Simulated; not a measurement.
# Which site? a vacancy of O in glassy 69GeO2-31ZnO (mol %) (78 atoms)

Aim: make a vacancy of O at several sites of glassy 69GeO2-31ZnO (mol %) (78 atoms), relax each, and compare their energies.

Program: an electronic-structure code. Level of theory: Kohn-Sham DFT, PBE, PAW (set soft_2), plane waves. Results are calculated unless marked as measured.

**1. The starting structure**

The cell holds 78 atoms: 20 Ge, 9 Zn and 49 O. Cell: a = 10.468 Å, b = 10.468 Å, c = 10.468 Å, α = 90.0°, β = 90.0°, γ = 90.0°. 78 atoms (20 Ge, 9 Zn, 49 O) placed at random at 3.98 g/cm³, melted at 4000 K for 10 ps at fixed volume with the Morse and Coulomb pair potential with partial charges (Pedone, Malavasi, Menziani, Cormack and Segre, J. Phys. Chem. B 110, 11780 (2006)). Quenched from 4000 K to 300 K at 20 K/ps and fixed volume, held 10 ps at zero pressure.

Limits known from the start: The quench rate of 20 K/ps is many orders above laboratory rates, so the cell is likely richer in defects and strain than a real sample. The starting topology of bonds comes from the classical model, and needn't be the one that DFT or experiment would give. Only the Γ point is sampled, in a cell whose shortest periodic width is 10 Å.

**2. Single point at the start**

A single point comes first, to see the forces before anything moves.

Contents of input.yaml:

```yaml
crystal:
  lattice:
    - [10.46827, 0.0, 0.0]
    - [0.0, 10.46827, 0.0]
    - [0.0, 0.0, 10.46827]
  atoms:
    - { symbol: Ge, position: [0.43747, 0.06195, 0.31239] }
    - { symbol: Ge, position: [0.78025, 0.37304, 0.64663] }
    - { symbol: Ge, position: [0.51455, 0.34224, 0.83452] }
    - { symbol: Ge, position: [0.61642, 0.02272, 0.53251] }
    - { symbol: Ge, position: [0.17979, 0.0398, 0.51008] }
    - { symbol: Ge, position: [0.10667, 0.957, 0.20307] }
    - { symbol: Ge, position: [0.69597, 0.95819, 0.16484] }
    - { symbol: Ge, position: [0.23192, 0.36406, 0.89517] }
    - { symbol: Ge, position: [0.01252, 0.70082, 0.32003] }
    - { symbol: Ge, position: [0.13588, 0.35975, 0.58066] }
    - { symbol: Ge, position: [0.37894, 0.35341, 0.19259] }
    - { symbol: Ge, position: [0.74278, 0.27436, 0.06455] }
    - { symbol: Ge, position: [0.73837, 0.67362, 0.70445] }
    - { symbol: Ge, position: [0.28689, 0.55763, 0.3889] }
    - { symbol: Ge, position: [0.62318, 0.7204, 0.99285] }
    - { symbol: Ge, position: [0.40032, 0.06256, 0.76578] }
    - { symbol: Ge, position: [0.01268, 0.15743, 0.96736] }
    - { symbol: Ge, position: [0.35029, 0.8743, 0.02735] }
    - { symbol: Ge, position: [0.12381, 0.66291, 0.89613] }
    - { symbol: Ge, position: [0.57176, 0.72592, 0.43834] }
    - { symbol: Zn, position: [0.66593, 0.51867, 0.21978] }
    - { symbol: Zn, position: [0.62575, 0.30532, 0.37309] }
    - { symbol: Zn, position: [0.29493, 0.55477, 0.68419] }
    - { symbol: Zn, position: [0.88666, 0.40856, 0.34957] }
    - { symbol: Zn, position: [0.90386, 0.94562, 0.43687] }
    - { symbol: Zn, position: [0.91662, 0.08174, 0.6828] }
    - { symbol: Zn, position: [0.01941, 0.78314, 0.62699] }
    - { symbol: Zn, position: [0.88958, 0.87044, 0.88016] }
    - { symbol: Zn, position: [0.88013, 0.60109, 0.0705] }
    - { symbol: O, position: [0.15977, 0.66523, 0.36963] }
    - { symbol: O, position: [0.92821, 0.57998, 0.24765] }
    - { symbol: O, position: [0.16062, 0.20712, 0.5233] }
    - { symbol: O, position: [0.62564, 0.32174, 0.962] }
    - { symbol: O, position: [0.28134, 0.45838, 0.26255] }
    - { symbol: O, position: [0.25962, 0.46512, 0.51908] }
    - { symbol: O, position: [0.89713, 0.26869, 0.6832] }
    - { symbol: O, position: [0.55638, 0.12799, 0.41264] }
    - { symbol: O, position: [0.77902, 0.04723, 0.55176] }
    - { symbol: O, position: [0.9455, 0.75627, 0.45749] }
    - { symbol: O, position: [0.63471, 0.68707, 0.29744] }
    - { symbol: O, position: [0.42344, 0.63809, 0.42434] }
    - { symbol: O, position: [0.94473, 0.04403, 0.86259] }
    - { symbol: O, position: [0.40873, 0.46743, 0.80868] }
    - { symbol: O, position: [0.34898, 0.3589, 0.02857] }
    - { symbol: O, position: [0.30928, 0.01568, 0.40084] }
    - { symbol: O, position: [0.26777, 0.94007, 0.14695] }
    - { symbol: O, position: [0.37729, 0.19713, 0.24129] }
    - { symbol: O, position: [0.89836, 0.26865, 0.00016] }
    - { symbol: O, position: [0.28765, 0.0295, 0.65036] }
    - { symbol: O, position: [0.0369, 0.06012, 0.10015] }
    - { symbol: O, position: [0.38972, 0.97705, 0.89699] }
    - { symbol: O, position: [0.97081, 0.69807, 0.94096] }
    - { symbol: O, position: [0.70172, 0.58644, 0.04792] }
    - { symbol: O, position: [0.79306, 0.9418, 0.29354] }
    - { symbol: O, position: [0.52362, 0.40494, 0.25172] }
    - { symbol: O, position: [0.65402, 0.68262, 0.56639] }
    - { symbol: O, position: [0.01349, 0.42008, 0.49197] }
    - { symbol: O, position: [0.71719, 0.85103, 0.04098] }
    - { symbol: O, position: [0.85408, 0.79042, 0.72181] }
    - { symbol: O, position: [0.56502, 0.88877, 0.46127] }
    - { symbol: O, position: [0.47639, 0.76681, 0.03497] }
    - { symbol: O, position: [0.04449, 0.96771, 0.59031] }
    - { symbol: O, position: [0.16441, 0.51207, 0.9484] }
    - { symbol: O, position: [0.17005, 0.3835, 0.73842] }
    - { symbol: O, position: [0.79465, 0.52404, 0.70864] }
    - { symbol: O, position: [0.40332, 0.21794, 0.81865] }
    - { symbol: O, position: [0.14356, 0.67067, 0.72907] }
    - { symbol: O, position: [0.538, 0.04223, 0.67244] }
    - { symbol: O, position: [0.08116, 0.00799, 0.35894] }
    - { symbol: O, position: [0.62006, 0.34184, 0.709] }
    - { symbol: O, position: [0.63515, 0.70791, 0.83084] }
    - { symbol: O, position: [0.23162, 0.77382, 0.95736] }
    - { symbol: O, position: [0.76269, 0.34616, 0.2132] }
    - { symbol: O, position: [0.15384, 0.22074, 0.92262] }
    - { symbol: O, position: [0.53173, 0.97694, 0.20314] }
    - { symbol: O, position: [0.03464, 0.8098, 0.20486] }
    - { symbol: O, position: [0.70802, 0.11592, 0.10936] }
    - { symbol: O, position: [0.74489, 0.37982, 0.48488] }
kpoints:
  mp_grid: { grid: [1, 1, 1] }
hamiltonian:
  xc: pbe
scf:
  occupations: { method: fixed }
output:
  forces: true
```

Command:

```sh
$ dft run input.yaml --threads 4 --pin off --max-ram 8192MiB --backend cpu --events-out ev --progress --plain --runs-dir out
```

Numbers of over 12 decimals in the logs are rounded to 6 here.

Output:

```text
Engine: dft, x86_64-unknown-linux-gnu
Pseudopotentials: kind: paw
Pseudopotential: Ge, paw, valence charge 14, recommended cutoff 420 eV (normal), Ge.paw
Pseudopotential: Zn, paw, valence charge 12, recommended cutoff 420 eV (normal), Zn.paw
Pseudopotential: O, paw, valence charge 6, recommended cutoff 420 eV (normal), O.paw
[... 5 lines on functional and potentials left out ...]
Crystal: 78 atoms, lattice volume = 1147.162 Å³
Basis set: ecut = 420 eV, 22335 PW (Γ), exchange–correlation on 144×144×144 points (8 copies of the dense FFT grid, shifted against one another)
Bands: 419, of which v1, the nominal top of the filled ones, is band 341 counted from 1 (340 counted from 0)
Symmetry: 1 space group operations
Space group: P1 (ITA 1), of the structure as read, at distance tolerance 1.0e-4 Å
k-points: 1
[... 7 lines on functional and potentials left out ...]
Initial density: superposition of atomic densities (neutral atoms: chi_scale 0, normalization atom), corrected by the library's trained network
Initial wavefunctions: pseudopotential atomic-orbital guess
Functional: x = pbe(κ = 0.804, μ = 0.219515), c = pbe(β = 0.066725)
SCF iter   1: F=—  HF=-143559.830078 eV  |F-HF|=—  |Δ(HF+E_count)|=         —  Δρ=2.77e-3  dr2=8.71e-2  ethr=1.77e-3  ⟨swp⟩=5.0  Hψ=1315  notcnv=0  defer=74
preconditioner: auto → Resta (q_TF=auto, 2.502 Å⁻¹)  ε∞=3.3  [insulator: Δε(μ)=1.482 eV  Ē_g=19.043 eV  n_scr=304 (ndim 8)  ℏωp=28.6 eV  f_vac=0.237  ε∞_Penn≈3.3]
SCF iter   2: F=—  HF=-143559.835157 eV  |F-HF|=—  |Δ(HF+E_count)|=   5.08e-3  Δρ=1.43e-3  dr2=1.82e-2  ethr=1.28e-5  ⟨swp⟩=2.0  Hψ=698  notcnv=0  defer=76
SCF iter   3: F=—  HF=-143559.837126 eV  |F-HF|=—  |Δ(HF+E_count)|=   1.97e-3  Δρ=6.02e-4  dr2=5.58e-3  ethr=2.67e-6  ⟨swp⟩=2.0  Hψ=563  notcnv=0  defer=76
SCF iter   4: F=—  HF=-143559.837673 eV  |F-HF|=—  |Δ(HF+E_count)|=   5.47e-4  Δρ=1.94e-4  dr2=4.97e-4  ethr=8.18e-7  ⟨swp⟩=2.0  Hψ=547  notcnv=0  defer=76
SCF iter   5: F=—  HF=-143559.837811 eV  |F-HF|=—  |Δ(HF+E_count)|=   1.38e-4  Δρ=1.20e-4  dr2=1.61e-4  ethr=7.29e-8  ⟨swp⟩=2.0  Hψ=560  notcnv=0  defer=72
SCF iter   6: F=—  HF=-143559.837834 eV  |F-HF|=—  |Δ(HF+E_count)|=   2.28e-5  Δρ=3.44e-5  dr2=1.37e-5  ethr=2.36e-8  ⟨swp⟩=2.0  Hψ=560  notcnv=0  defer=70
SCF iter   7: F=—  HF=-143559.839245 eV  |F-HF|=—  |Δ(HF+E_count)|=   1.41e-3  Δρ=2.05e-5  dr2=4.25e-6  ethr=2.00e-9  ⟨swp⟩=2.0  Hψ=688  notcnv=0  defer=70
SCF iter   8: F=—  HF=-143559.839246 eV  |F-HF|=—  |Δ(HF+E_count)|=   1.39e-6  Δρ=6.96e-6  dr2=5.68e-7  ethr=6.23e-10  ⟨swp⟩=2.0  Hψ=588  notcnv=0  defer=70
SCF iter   9: F=—  HF=-143559.839247 eV  |F-HF|=—  |Δ(HF+E_count)|=   4.93e-7  Δρ=3.59e-6  dr2=1.39e-7  ethr=8.33e-11  ⟨swp⟩=2.0  Hψ=678  notcnv=0  defer=70
SCF iter  10: F=-143559.839247 eV  HF=-143559.839247 eV  |F-HF|=8.85e-9  |Δ(HF+E_count)|=   3.51e-8  Δρ=1.35e-6  dr2=2.07e-8  ethr=1.47e-11  ⟨swp⟩=4.0  Hψ=1231  notcnv=0
SCF 1 converged in 10 iterations: F = -143559.839247 eV  dr2 = 2.07e-8
  greatest PAW one-centre occupation: 0.999 electrons in one spin orbital (limit 2), on the Ge atom at site 4 (counted from 0), in its partial waves of l = 2
SCF converged after 10 iterations
Free energy (F): -143559.839247 eV
Harris-Foulkes:  -143559.839247 eV  (|F-HF|=8.85e-9)
Internal energy: -143559.839247 eV  (E = F + TS)
E sigma→0 (E₀):  -143559.839247 eV
Fermi energy:    4.403717 eV
--- Per-component energies (eV) ---
  E_band       = -5162.179905
  E_kinetic    = 12033.484191
  E_local      = -102185.819897  (includes V_loc(G=0)·N_el)
  E_nonlocal   = 16483.161605
  E_hartree    = 43367.059564
  E_xc         = -6311.542709
  E_vxc        = -6314.789785  (∫ρ·V_xc dr)
  E_paw        = -64805.654414  (= ΣΔE_a)
  E_vpaw       = -11912.450447  (= ΣTr[D̂ρ^β])
  E_aug_tail   = 0.126168  (compensation charges beyond the density's cutoff)
  E_ewald      = -42140.653754
  E_smearing   = -0.000000  (= −TS)
  E_closure    = -0.000000  (closes the sum)
  Σ components = -143559.839247   (vs F -143559.839247, Δ=0.00e0)
--- Forces (eV/Å), atoms counted from 1 ---
  atom   1  Ge    -0.12094883    -0.44572299    -0.55726738
  atom   2  Ge    -1.47583809    -1.12305761     0.62016482
  atom   3  Ge     1.41207943    -0.05070004    -0.15886513
  atom   4  Ge     1.46201353     1.00524742     0.82844211
  atom   5  Ge     1.43562372     1.32286398     0.60119883
  atom   6  Ge     1.32746838     0.15335127     0.46242164
  atom   7  Ge     0.17875770     1.92794129     2.36725500
  atom   8  Ge     1.83248008     1.52160230     1.17334526
  atom   9  Ge    -1.09254710    -0.76622490     1.19394405
  atom  10  Ge    -1.72535581    -1.81192740    -2.07673920
  atom  11  Ge     0.82118183    -1.45184156    -2.02905082
  atom  12  Ge     0.36542561    -3.03043201    -0.23358000
  atom  13  Ge    -0.66601775     0.60515295     0.34807169
  atom  14  Ge    -0.82978494     2.13882956    -1.10739767
[...]
atom  77  O      0.28912122     0.75357209    -0.91293236
  atom  78  O     -0.09918462     0.27052116    -2.26236611
  max |Σ_I F_I| component: 4.43e-5 eV/Å
```

It took 8.7 s on 4 threads of Intel Xeon Platinum 8488C (Sapphire Rapids), shared host; peak memory 1.6 GiB.

In the SCF lines HF is the Harris–Foulkes energy and dr2 the Hartree energy of the density residual, in eV; the loop may stop once dr2 is under the threshold and the program's other checks hold. Hψ counts applications of the Hamiltonian.

The r.m.s. force at the start is 1.1 eV/Å.

**3. Relaxation**

With the cell held, the atoms are moved downhill towards a nearby minimum.

Contents of input.yaml:

```yaml
crystal:
  lattice:
    - [10.46827, 0.0, 0.0]
    - [0.0, 10.46827, 0.0]
    - [0.0, 0.0, 10.46827]
  atoms:
    [... the 78 atom lines of step 2 ...]
kpoints:
  mp_grid: { grid: [1, 1, 1] }
hamiltonian:
  xc: pbe
scf:
  occupations: { method: fixed }
output:
  forces: true
relax:
  f_tol: 0.05
  max_steps: 120
```

Output:

```text
[...]
Crystal: 78 atoms, lattice volume = 1147.162 Å³
Basis set: ecut = 420 eV, 22335 PW (Γ), exchange–correlation on 144×144×144 points (8 copies of the dense FFT grid, shifted against one another)
Bands: 419, of which v1, the nominal top of the filled ones, is band 341 counted from 1 (340 counted from 0)
Symmetry: 1 space group operations
[...]
k-points: 1
[...]
SCF iter   1: F=—  HF=-143559.830077 eV  |F-HF|=—  |Δ(HF+E_count)|=         —  Δρ=2.77e-3  dr2=8.71e-2  ethr=1.77e-3  ⟨swp⟩=5.0  Hψ=1315  notcnv=0  defer=74
[...]
SCF iter   5: F=—  HF=-143559.839217 eV  |F-HF|=—  |Δ(HF+E_count)|=   1.12e-4  Δρ=1.20e-4  dr2=1.61e-4  ethr=7.30e-8  ⟨swp⟩=2.0  Hψ=560  notcnv=0  defer=76
SCF iter   6: F=-143559.839241 eV  HF=-143559.839237 eV  |F-HF|=4.29e-6  |Δ(HF+E_count)|=   1.96e-5  Δρ=3.45e-5  dr2=1.37e-5  ethr=9.16e-9  ⟨swp⟩=2.0  Hψ=1229  notcnv=0
SCF 1 converged in 6 iterations: F = -143559.839241 eV  dr2 = 1.37e-5
[...]
relax step   1: F+E_penalty+E_count = -143559.83924092 eV  Δ(F+E_penalty+E_count) = +0.000e0 eV  max|allowed force component| = 3.822e0 eV/Å  Δτ_max = 0.0000 Å  (6 SCF iters, dr2 threshold 6.25e-5 eV, accepted)
[...]
relax step   2: F+E_penalty+E_count = -143564.05860737 eV  Δ(F+E_penalty+E_count) = -4.219e0 eV  max|allowed force component| = 2.320e0 eV/Å  Δτ_max = 0.1367 Å  (7 SCF iters, dr2 threshold 1.00e-4 eV, accepted)
[...]
relax step   3: F+E_penalty+E_count = -143566.73360813 eV  Δ(F+E_penalty+E_count) = -2.675e0 eV  max|allowed force component| = 6.537e-1 eV/Å  Δτ_max = 0.1982 Å  (7 SCF iters, dr2 threshold 1.00e-4 eV, accepted)
relax step   4: F+E_penalty+E_count = -143567.45615591 eV  Δ(F+E_penalty+E_count) = -7.225e-1 eV  max|allowed force component| = 3.573e-1 eV/Å  Δτ_max = 0.2000 Å  (8 SCF iters, dr2 threshold 3.39e-5 eV, accepted)
relax step   5: F+E_penalty+E_count = -143567.72573474 eV  Δ(F+E_penalty+E_count) = -2.696e-1 eV  max|allowed force component| = 2.203e-1 eV/Å  Δτ_max = 0.2000 Å  (8 SCF iters, dr2 threshold 1.01e-5 eV, accepted)
relax step   6: F+E_penalty+E_count = -143567.84155072 eV  Δ(F+E_penalty+E_count) = -1.158e-1 eV  max|allowed force component| = 1.728e-1 eV/Å  Δτ_max = 0.2000 Å  (8 SCF iters, dr2 threshold 1.45e-5 eV, accepted)
relax step   7: F+E_penalty+E_count = -143567.85398585 eV  Δ(F+E_penalty+E_count) = -1.244e-2 eV  max|allowed force component| = 1.120e-1 eV/Å  Δτ_max = 0.0463 Å  (6 SCF iters, dr2 threshold 1.14e-5 eV, accepted)
relax step   8: F+E_penalty+E_count = -143567.86077415 eV  Δ(F+E_penalty+E_count) = -6.788e-3 eV  max|allowed force component| = 8.937e-2 eV/Å  Δτ_max = 0.2000 Å  (8 SCF iters, dr2 threshold 5.27e-6 eV, accepted)
relax step   9: F+E_penalty+E_count = -143567.78533998 eV  Δ(F+E_penalty+E_count) = +7.543e-2 eV  max|allowed force component| = 4.568e-1 eV/Å  Δτ_max = 0.2000 Å  (9 SCF iters, dr2 threshold 3.35e-6 eV, rejected (line search))
relax step  10: F+E_penalty+E_count = -143567.86748577 eV  Δ(F+E_penalty+E_count) = -6.712e-3 eV  max|allowed force component| = 1.199e-1 eV/Å  Δτ_max = 0.0622 Å  (11 SCF iters, accepted)
relax step  11: F+E_penalty+E_count = -143567.87062413 eV  Δ(F+E_penalty+E_count) = -3.138e-3 eV  max|allowed force component| = 5.653e-2 eV/Å  Δτ_max = 0.0491 Å  (6 SCF iters, dr2 threshold 9.16e-6 eV, accepted)
[...]
relax step  12: F+E_penalty+E_count = -143567.87281781 eV  Δ(F+E_penalty+E_count) = -2.194e-3 eV  max|allowed force component| = 2.294e-2 eV/Å  Δτ_max = 0.0359 Å  (9 SCF iters, accepted)
SCF converged after 9 iterations
Free energy (F): -143567.872818 eV
[...]
Internal energy: -143567.872818 eV  (E = F + TS)
E sigma→0 (E₀):  -143567.872818 eV
Fermi energy:    4.016821 eV
[...]
Σ components = -143567.872818   (vs F -143567.872818, Δ=0.00e0)
--- Forces (eV/Å), atoms counted from 1 ---
  atom   1  Ge    -0.00866013    -0.00209747     0.00821728
  atom   2  Ge     0.01009981    -0.00138042     0.00575714
  atom   3  Ge    -0.00205440     0.00524421     0.00378986
  atom   4  Ge    -0.00503675    -0.00462172    -0.00003572
[...]
atom  78  O     -0.00567773    -0.00332636    -0.01157100
  max |Σ_I F_I| component: 3.90e-5 eV/Å
--- Relaxed structure (12 steps of the walk, 11 accepted, 0 SCFs on fresh bases) ---
  F+E_penalty+E_count = -143567.87281781 eV   max|allowed force component| = 2.294e-2 eV/Å
  atoms:
    - { symbol: Ge, position: [0.420402, 0.058238, 0.314915] }
    - { symbol: Ge, position: [0.787837, 0.380682, 0.639330] }
    - { symbol: Ge, position: [0.529118, 0.339882, 0.827991] }
    - { symbol: Ge, position: [0.624113, 0.010419, 0.530998] }
[...]
- { symbol: O, position: [0.750803, 0.380921, 0.472529] }
```

Run time: 73 s. Hardware: 4 threads; peak memory 1.6 GiB; 4.5 min of CPU time.

The relaxation converged after 12 steps, 8.03 eV below its start, with a largest force component of 0.023 eV/Å.

(Part 1 of 3 ends here.)

[Logs are printed without paths, hosts, clocks, repeated set-up lines and the standing remarks that a program may print on its own settings, such as how far it seeks lower states.]

[Hosts, paths, dates, database ids (printed as entryN), source tags and the programs' standing remarks are cut or masked in the printed files.]
